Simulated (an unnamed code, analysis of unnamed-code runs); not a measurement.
## monolayer SnS2 with Sc_Sn

We look for the structure, spin, formation energy and gap states of neutral Sc_Sn in monolayer SnS2. Model: a cell of 27 host atoms with 1 Sn taken out and 1 Sc put in.

Calculated with the unnamed code; plane-wave PAW DFT, LDA; supercells relaxed in a periodic cell with vacuum, the primitive cell and the final single points with the Coulomb interaction cut along the normal.

## (1) Starting point

The cell holds 27 atoms: 8 Sn, 18 S and 1 Sc. Its edges and angles: a = 10.851 Å, b = 10.851 Å, c = 33.000 Å, α = 90.0°, β = 90.0°, γ = 120.0°. It derives from SnS2 (SnS2 monolayer (from P6_3mc)), repeated 3×3×1. Vacuum lies along c. Nearest the centre at fractional (0.667, 0.667, 0.500): Sc13 at 0.00 Å, S27 at 2.55 Å, S26 at 2.55 Å, S18 at 2.55 Å, S23 at 2.55 Å, S15 at 2.55 Å, S14 at 2.55 Å, Sn25 at 3.62 Å.

Coordinates:

```xyz
27
Lattice="10.8513 0.0000 0.0000 -5.4256 9.3975 0.0000 0.0000 0.0000 33.0000" Properties=species:S:1:pos:R:3
Sn    1.8085    3.1325   16.5000
S     0.0000    2.0883   15.0321
S     1.8085    1.0442   17.9679
Sn    0.0000    6.2650   16.5000
S    -1.8085    5.2208   15.0321
S     0.0000    4.1767   17.9679
Sn   -1.8085    9.3975   16.5000
S    -3.6171    8.3533   15.0321
S    -1.8085    7.3092   17.9679
Sn    5.4256    3.1325   16.5000
S     3.6171    2.0883   15.0321
S     5.4256    1.0442   17.9679
Sc    3.6171    6.2650   16.5000
S     1.8086    5.2208   15.0321
S     3.6171    4.1767   17.9679
Sn    1.8086    9.3975   16.5000
S     0.0000    8.3533   15.0321
S     1.8086    7.3092   17.9679
Sn    9.0427    3.1325   16.5000
S     7.2342    2.0883   15.0321
S     9.0427    1.0442   17.9679
Sn    7.2342    6.2650   16.5000
S     5.4256    5.2208   15.0321
S     7.2342    4.1767   17.9679
Sn    5.4256    9.3975   16.5000
S     3.6171    8.3533   15.0321
S     5.4256    7.3092   17.9679
```

The cell's shortest repeat is 10.9 Å.

## (2) The perfect sheet

One layer is cut from the bulk crystal and relaxed, atoms and in-plane cell, with the Coulomb interaction cut along the normal so that the layer doesn't feel its images.

The input, cell/input.yaml:

```yaml
crystal:
  lattice:
    - [3.675847, 0.0, 0.0]
    - [-1.837923, 3.183377, 0.0]
    - [0.0, 0.0, 26.922064]
  atoms:
    - { symbol: Sn, position: [1.0, 1.0, 0.4999935] }
    - { symbol: S, position: [0.3333333, 0.6666667, 0.4457311] }
    - { symbol: S, position: [0.6666667, 0.3333333, 0.5542689] }
  periodic: [true, true, false]
basis:
  ecutwfc: 420
  xc_grid: 2
hamiltonian:
  xc: lda
kpoints:
  mp_grid: { grid: [10, 10, 1] }
scf:
  occupations: { method: fermi_dirac, width: 0.02 }
  max_iter: 80
relax:
  f_tol: 0.005
  max_steps: 60
  cell: {}
output:
  forces: true
checkpoint:
  write: "../cell.run"
  compress: false
  write_wavefunctions: false
  write_every: 100000
```

On the command line:

```console
> dft run input.yaml --threads 4 --pin off --max-ram 10362MiB --backend cpu --events-out ev --progress --plain --runs-dir out
```

Numbers of over 12 decimals in the logs are rounded to 6 here.

Log:

```text
[... repeated set-up lines and file paths are left out, and long positions are rounded to six places ...]
Warning: crystal.periodic: the lattice vector that does not repeat stood 0.000° off the slab's normal, 26.922 Å along it as the deck builds it. [...]
Warning: the atoms were moved onto the symmetric positions of the space group found under crystal.symmetry.tolerance 1.0e-5 (fractional; [...]
crystal.periodic: the lattice vector that does not repeat stood 0.000° off the slab's normal, 26.922 Å along it as the deck builds it. [...]
Engine: dft, x86_64-unknown-linux-gnu
Pseudopotentials: kind: paw
Pseudopotential: Sn, paw, valence charge 14, recommended cutoff 420 eV (normal), Sn.paw
Pseudopotential: S, paw, valence charge 6, recommended cutoff 420 eV (normal), S.paw
Functional definition: SPW92
  exchange = slater_x
  correlation = pw_c
Crystal: 3 atoms, lattice volume = 346.884 Å³
Basis set: ecut = 420 eV, 6759 PW (Γ), exchange–correlation on 50×50×400 points (8 copies of the dense FFT grid, shifted against one another)
Bands: 17, of which v1, the nominal top of the filled ones, is band 13 counted from 1 (12 counted from 0)
Symmetry: 12 space group operations
Space group: P-3m1 (ITA 164), of the structure as read, at distance tolerance 7.0e-5 Å
k-points: 14 of 100
Non-local potential: Sn, projectors of the file, l = 0: 2, l = 1: 2, l = 2: 2, l = 3: 2
Non-local potential: S, projectors of the file, l = 0: 2, l = 1: 2, l = 2: 2
PAW form: soft (Blöchl's): semilocal exchange-correlation on the pseudo side does not see the compensation charge
PAW frozen core: Sn, regenerated for the run's functional, and the local potential with it (the file was generated under x = pbe(κ = 0.804, μ = 0.219515), c = pbe(β = 0.066725))
PAW frozen core: S, regenerated for the run's functional, and the local potential with it (the file was generated under x = pbe(κ = 0.804, μ = 0.219515), c = pbe(β = 0.066725))
PAW one-centre angular grid: Sn, 590 points (default); XC on 64 Gauss nodes
PAW one-centre angular grid: S, 110 points (default); XC on 64 Gauss nodes
Initial density: superposition of atomic densities (neutral atoms: chi_scale 0, normalization atom), corrected by the library's trained network
Initial wavefunctions: pseudopotential atomic-orbital guess
Functional: x = slater, c = lda
SCF iter   1: F=—  HF=-7619.671017 eV  |F-HF|=—  |Δ(HF+E_count)|=         —  Δρ=3.51e-3  dr2=4.35e-2  ethr=1.77e-3  ⟨swp⟩=16.9  Hψ=2483  notcnv=0
preconditioner: auto → none  [insulator: Δε(μ)=1.416 eV  Ē_g=15.824 eV  σ=0.020 eV  W_gap=1.00  n_scr=16 (ndim 8)  ℏωp=10.2 eV  f_vac=0.772  D(μ)=0.00/eV (n_scr^D=0)  ε∞_Penn≈1.4]
[...]
relax step   1: F+E_penalty+E_count = -7619.65729672 eV  Δ(F+E_penalty+E_count) = +0.000e0 eV  max|allowed force component| = 1.544e-1 eV/Å  Δτ_max = 0.0000 Å  P = -1.725 N/m  Ω = 346.884 Å³  fix = [c, alpha, beta]  reactions: c +0.000 N/m  (7 SCF iters, dr2 threshold 1.00e-7 eV, accepted)
[...]
relax step   2: F+E_penalty+E_count = -7619.67693552 eV  Δ(F+E_penalty+E_count) = -1.964e-2 eV  max|allowed force component| = 4.596e-2 eV/Å  Δτ_max = 0.0006 Å  P = -0.080 N/m  Ω = 337.052 Å³  energy of the carried Pulay correction = +5.520e-4 eV  fix = [c, alpha, beta]  reactions: c -0.000 N/m  (6 SCF iters, dr2 threshold 3.00e-7 eV, accepted)
[...]
relax step   5: F+E_penalty+E_count = -7619.67678339 eV  Δ(F+E_penalty+E_count) = +6.096e-4 eV  max|allowed force component| = 1.233e-3 eV/Å  Δτ_max = 0.0000 Å  P = +0.000 N/m  Ω = 335.885 Å³  fix = [c, alpha, beta]  reactions: c +0.000 N/m  stress off target by 4.34e-4 N/m on what of the cell is left free  SCF on the basis re-selected at this cell (its energy is not comparable with the rows above)  (6 SCF iters)
basis re-selected at this cell: Δ(F+E_penalty+E_count) = +6.096e-4 eV, ΔP = -0.001 N/m vs the last step (what re-selecting the basis moved, of the pressure what is left beyond the Pulay correction that the steps carried, after the strain that the cell walked [...]
SCF converged after 6 iterations
Free energy (F): -7619.676783 eV
Harris-Foulkes:  -7619.676783 eV  (|F-HF|=2.46e-11)
Internal energy: -7619.676783 eV  (E = F + TS)
E sigma→0 (E₀):  -7619.676783 eV
Fermi energy:    -6.149464 eV
--- Per-component energies (eV) ---
  E_band       = -463.887856
  E_kinetic    = 403.254009
  E_local      = -34135.794851  (includes V_loc(G=0)·N_el)
  E_nonlocal   = 33.360226
  E_hartree    = 16941.535089
  E_xc         = -569.613575
  E_vxc        = -272.146818  (∫ρ·V_xc dr)
  E_paw        = -5138.603070  (= ΣΔE_a)
  E_vpaw       = -375.630693  (= ΣTr[D̂ρ^β])
  E_aug_tail   = 0.000002  (compensation charges beyond the density's cutoff)
  E_ewald      = 14845.454093
  E_core_change = 0.731293  (= ΣΔE_core)
  E_smearing   = -0.000000  (= −TS)
  E_closure    = 0.000000  (closes the sum)
  Σ components = -7619.676783   (vs F -7619.676783, Δ=0.00e0)
--- Forces (eV/Å), atoms counted from 1 ---
  atom   1  Sn     0.00000000     0.00000000     0.00000000
  atom   2  S      0.00000000     0.00000000    -0.00123319
  atom   3  S     -0.00000000    -0.00000000     0.00123319
  max |Σ_I F_I| component: 1.85e-17 eV/Å
--- 2D stress c σ (N/m, compression-positive) ---
        0.000434      -0.000000       0.000000
       -0.000000       0.000434      -0.000000
        0.000000      -0.000000       0.000000
  P = ½ c Tr σ = 0.0004 N/m
--- Relaxed structure (4 steps of the walk, 3 accepted, 1 SCFs on fresh bases) ---
  F+E_penalty+E_count = -7619.67678339 eV   max|allowed force component| = 1.233e-3 eV/Å   (the final SCF, on the basis selected at the relaxed cell)
  cell:  # Å, volume = 335.8846 Å³
    - [3.617099, -2.8406150680734477e-7, 0]
    - [-1.808549, 3.132500, 0]
    - [0, 0, 29.644123]
  atoms:
    - { symbol: Sn, position: [1.0, 1.0, 0.454086] }
    - { symbol: S, position: [0.333333, 0.666667, 0.404568] }
    - { symbol: S, position: [0.666667, 0.333333, 0.503603] }
```

Wall time 12 s (4 threads of Intel Xeon Platinum 8259CL at 2.50GHz (Skylake/Cascade Lake), shared host); peak memory 0.72 GiB; 33 s of CPU time.

The in-plane vectors went from 3.676 and 3.676 Å, as in the bulk, to 3.617 and 3.617 Å; the layer is 2.94 Å thick between its outer atoms.

## (3) Does the sheet stay flat and symmetric?

The defect-free supercell is relaxed from atoms displaced by 0.08 Å at random. A buckling or a charge-density wave of the sheet itself would otherwise be counted to the defect.

The input, pristine.relax/input.yaml:

```yaml
crystal:
  lattice:
    - [10.851298205, -8.522e-07, 0.0]
    - [-5.4256483645, 9.3975003357, 0.0]
    - [0.0, 0.0, 15.0]
  atoms:
    - { symbol: Sn, position: [0.3333333333, 0.3333333333, 0.5] }
    - { symbol: S, position: [0.1111111111, 0.2222222222, 0.4021399882] }
    - { symbol: S, position: [0.2222222222, 0.1111111111, 0.5978600118] }
    - { symbol: Sn, position: [0.3333333333, 0.6666666667, 0.5] }
[... 17 atom lines left out ...]
    - { symbol: Sn, position: [1.0, 0.6666666667, 0.5] }
    - { symbol: S, position: [0.7777777778, 0.5555555556, 0.4021399882] }
    - { symbol: S, position: [0.8888888889, 0.4444444444, 0.5978600118] }
    - { symbol: Sn, position: [1.0, 1.0, 0.5] }
    - { symbol: S, position: [0.7777777778, 0.8888888889, 0.4021399882] }
    - { symbol: S, position: [0.8888888889, 0.7777777778, 0.5978600118] }
basis:
  ecutwfc: 420
  xc_grid: 2
hamiltonian:
  xc: lda
kpoints:
  mp_grid: { grid: [2, 2, 1] }
scf:
  occupations: { method: fermi_dirac, width: 0.01 }
  max_iter: 80
output:
  forces: true
relax:
  f_tol: 0.015
  max_steps: 100
  random_displacement: { amplitude: 0.08, seed: 8620 }
```

Log:

```text
[...]
Crystal: 27 atoms, lattice volume = 1529.626 Å³
Basis set: ecut = 420 eV, 29763 PW (Γ), exchange–correlation on 150×150×216 points (8 copies of the dense FFT grid, shifted against one another)
Bands: 144, of which v1, the nominal top of the filled ones, is band 117 counted from 1 (116 counted from 0)
Symmetry: 1 space group operations
k-points: 4
[...]
SCF iter   1: F=—  HF=-68576.294221 eV  |F-HF|=—  |Δ(HF+E_count)|=         —  Δρ=4.86e-3  dr2=3.66e-1  ethr=1.77e-3  ⟨swp⟩=8.5  Hψ=2745  notcnv=0  defer=26
[...]
SCF iter   8: F=-68576.180387 eV  HF=-68576.180390 eV  |F-HF|=2.95e-6  |Δ(HF+E_count)|=   1.44e-6  Δρ=1.06e-5  dr2=3.95e-6  ethr=2.40e-9  ⟨swp⟩=5.0  Hψ=1828  notcnv=0
SCF 1 converged in 8 iterations: F = -68576.180387 eV  dr2 = 3.95e-6
[...]
- { symbol: Sn, position: [0.334356, 0.666952, 0.500605] }
    - { symbol: S, position: [0.112084, 0.555842, 0.402833] }
    - { symbol: S, position: [0.223280, 0.444738, 0.598437] }
    - { symbol: Sn, position: [0.334322, 1.000280, 0.500604] }
    - { symbol: S, position: [0.112057, 0.889131, 0.402837] }
    - { symbol: S, position: [0.223294, 0.778087, 0.598465] }
    - { symbol: Sn, position: [0.667681, 0.333623, 0.500729] }
    - { symbol: S, position: [0.445518, 0.222526, 0.402809] }
    - { symbol: S, position: [0.556492, 0.111350, 0.598492] }
    - { symbol: Sn, position: [0.667684, 0.666957, 0.500725] }
[...]
- { symbol: Sn, position: [0.667663, 1.000291, 0.500673] }
[...]
- { symbol: Sn, position: [1.001020, 0.333633, 0.500659] }
[...]
- { symbol: Sn, position: [1.001011, 0.666953, 0.500719] }
    - { symbol: S, position: [0.778795, 0.555841, 0.402902] }
    - { symbol: S, position: [0.889929, 0.444729, 0.598537] }
    - { symbol: Sn, position: [1.000993, 1.000292, 0.500670] }
    - { symbol: S, position: [0.778764, 0.889151, 0.402868] }
    - { symbol: S, position: [0.889920, 0.778097, 0.598537] }
[key lines of the parts left out:]
SCF converged after 6 iterations
Free energy (F): -68577.019424 eV
Fermi energy:    -0.939478 eV
```

Run time: 48 s. Hardware: 4 threads; peak memory 4.2 GiB.

A first try of the k-points missed the dense mesh's energy by 126 meV an atom, so the mesh was refined. At a 2×2×1 Γ-centred mesh the symmetric supercell lies within 3 meV an atom of the primitive cell's dense mesh.

It returns to the energy of the symmetric cell, so the symmetric sheet is kept as the host.

## (4) Band edges against the vacuum level

With the interaction cut along the normal, the potential far from the sheet is the zero of energy, so band edges and defect states of different cells share one scale, as long as a cell has no dipole along the normal.

The input, host/input.yaml:

```yaml
crystal:
  lattice:
    - [3.6170994017, -2.841e-07, 0.0]
    - [-1.8085494548, 3.1325001119, 0.0]
    - [0.0, 0.0, 33.0]
  atoms:
    - { symbol: Sn, position: [1.0, 1.0, 0.5] }
    - { symbol: S, position: [0.3333333333, 0.6666666667, 0.4555181764] }
    - { symbol: S, position: [0.6666666667, 0.3333333333, 0.5444818236] }
  periodic: [true, true, false]
basis:
  ecutwfc: 420
  xc_grid: 2
hamiltonian:
  xc: lda
kpoints:
  mp_grid: { grid: [6, 6, 1] }
  band_path: { path: [VBM, CBM], npoints: 1 }
scf:
  occupations: { method: fixed }
  max_iter: 80
output:
  forces: true
  eigenvalues: true
  write_potential: true
  volumetric_format: npy
```

Log:

```text
[...]
Crystal: 3 atoms, lattice volume = 373.909 Å³
Basis set: ecut = 420 eV, 7203 PW (Γ), exchange–correlation on 50×50×450 points (8 copies of the dense FFT grid, shifted against one another)
Bands: 17, of which v1, the nominal top of the filled ones, is band 13 counted from 1 (12 counted from 0)
Symmetry: 12 space group operations
[...]
k-points: 7 of 36
[...]
SCF iter   1: F=—  HF=-7619.682174 eV  |F-HF|=—  |Δ(HF+E_count)|=         —  Δρ=3.33e-3  dr2=4.06e-2  ethr=1.77e-3  ⟨swp⟩=8.4  Hψ=768  notcnv=0  defer=13
[...]
SCF iter   7: F=-7619.668842 eV  HF=-7619.668842 eV  |F-HF|=2.16e-8  |Δ(HF+E_count)|=   2.00e-8  Δρ=2.83e-6  dr2=2.16e-8  ethr=3.85e-10  ⟨swp⟩=28.7  Hψ=1684  notcnv=0
SCF 1 converged in 7 iterations: F = -7619.668842 eV  dr2 = 2.16e-8
[...]
NSCF: frozen V_eff on 7 k-points
[...]
SCF converged after 7 iterations
Free energy (F): -7619.668842 eV
[...]
Internal energy: -7619.668842 eV  (E = F + TS)
E sigma→0 (E₀):  -7619.668842 eV
Fermi energy:    -6.885829 eV
[...]
--- Forces (eV/Å), atoms counted from 1 ---
  atom   1  Sn     0.00000000    -0.00000000     0.00000000
  atom   2  S      0.00000000     0.00000000     0.00549317
  atom   3  S      0.00000000     0.00000000    -0.00549317
  max |Σ_I F_I| component: 1.85e-17 eV/Å
--- Band table (eV; the first three rows and the last of 7) ---
[...]
[... further k-points left out ...]
```

Elapsed: 3.4 s, on 4 threads; peak memory 0.69 GiB; 12 s of CPU time.

The column dr2 measures how far the density is from self-consistency, as an energy; F and HF (Harris–Foulkes) agree once it is small.

The band edges were searched for over the zone, on the density of this mesh. The valence top lies 6.88 eV and the conduction bottom 5.42 eV below the vacuum level: a gap of 1.45 eV.

[end of part 1 of 3]

[Logs are printed without paths, hosts, clocks, repeated set-up lines and the standing remarks that a program may print on its own settings, such as how far it seeks lower states.]

[Hosts, paths, dates, database ids (printed as entryN), source tags and the programs' standing remarks are cut or masked in the printed files.]

[Maps of the electrostatic potential energy from the unnamed code leave out the sawtooth potential of an applied field or a dipole correction, so their vacuum need not be flat.]
